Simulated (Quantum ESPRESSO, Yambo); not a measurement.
Planning a run of Quantum ESPRESSO 7.5 on CsI (Pm-3m). The input:

```
&control
  calculation = 'nscf'
  prefix = 'x'
  outdir = 'o'
  pseudo_dir = 'pseudo'
/
&system
  ibrav = 0
  nat = 2
  ntyp = 2
  ecutwfc = 76.0
  nbnd = 179
  force_symmorphic = .true.
/
&electrons
  conv_thr = 1e-9
  electron_maxstep = 80
  diago_full_acc = .true.
  diago_thr_init = 5e-6
/
ATOMIC_SPECIES
  Cs 132.91 Cs.upf
  I 126.9 I.upf
CELL_PARAMETERS angstrom
  4.5667000000 0.0000000000 0.0000000000
  0.0000000000 4.5667000000 0.0000000000
  0.0000000000 0.0000000000 4.5667000000
ATOMIC_POSITIONS crystal
  Cs 0.0000000000 0.0000000000 0.0000000000
  I 0.5000000000 0.5000000000 0.5000000000
K_POINTS automatic
  4 4 4 0 0 0
```

```sh
OMP_NUM_THREADS=1 mpirun -n 8 pw.x -nk 4 -in pw.in > pw.out
```

Q: How long will it take on 8 MPI ranks of Intel Xeon 6975P-C (Granite Rapids), shared host, and how much memory?

It took 20 s; on shared hardware allow 10 s to 40 s. Peak host memory was 0.91 GiB.

[Paths, hosts, dates, memory and timing lines, banners, echoed tables and standing remarks are left out of the program output.]

[Logs are printed without paths, hosts, clocks, repeated set-up lines and the standing remarks that a program may print on its own settings, such as how far it seeks lower states.]

[Runs of the session that timed out or met a known fault of the program may be left out.]

[Hosts, paths, dates, database ids (printed as entryN), source tags and the programs' standing remarks are cut or masked in the printed files.]
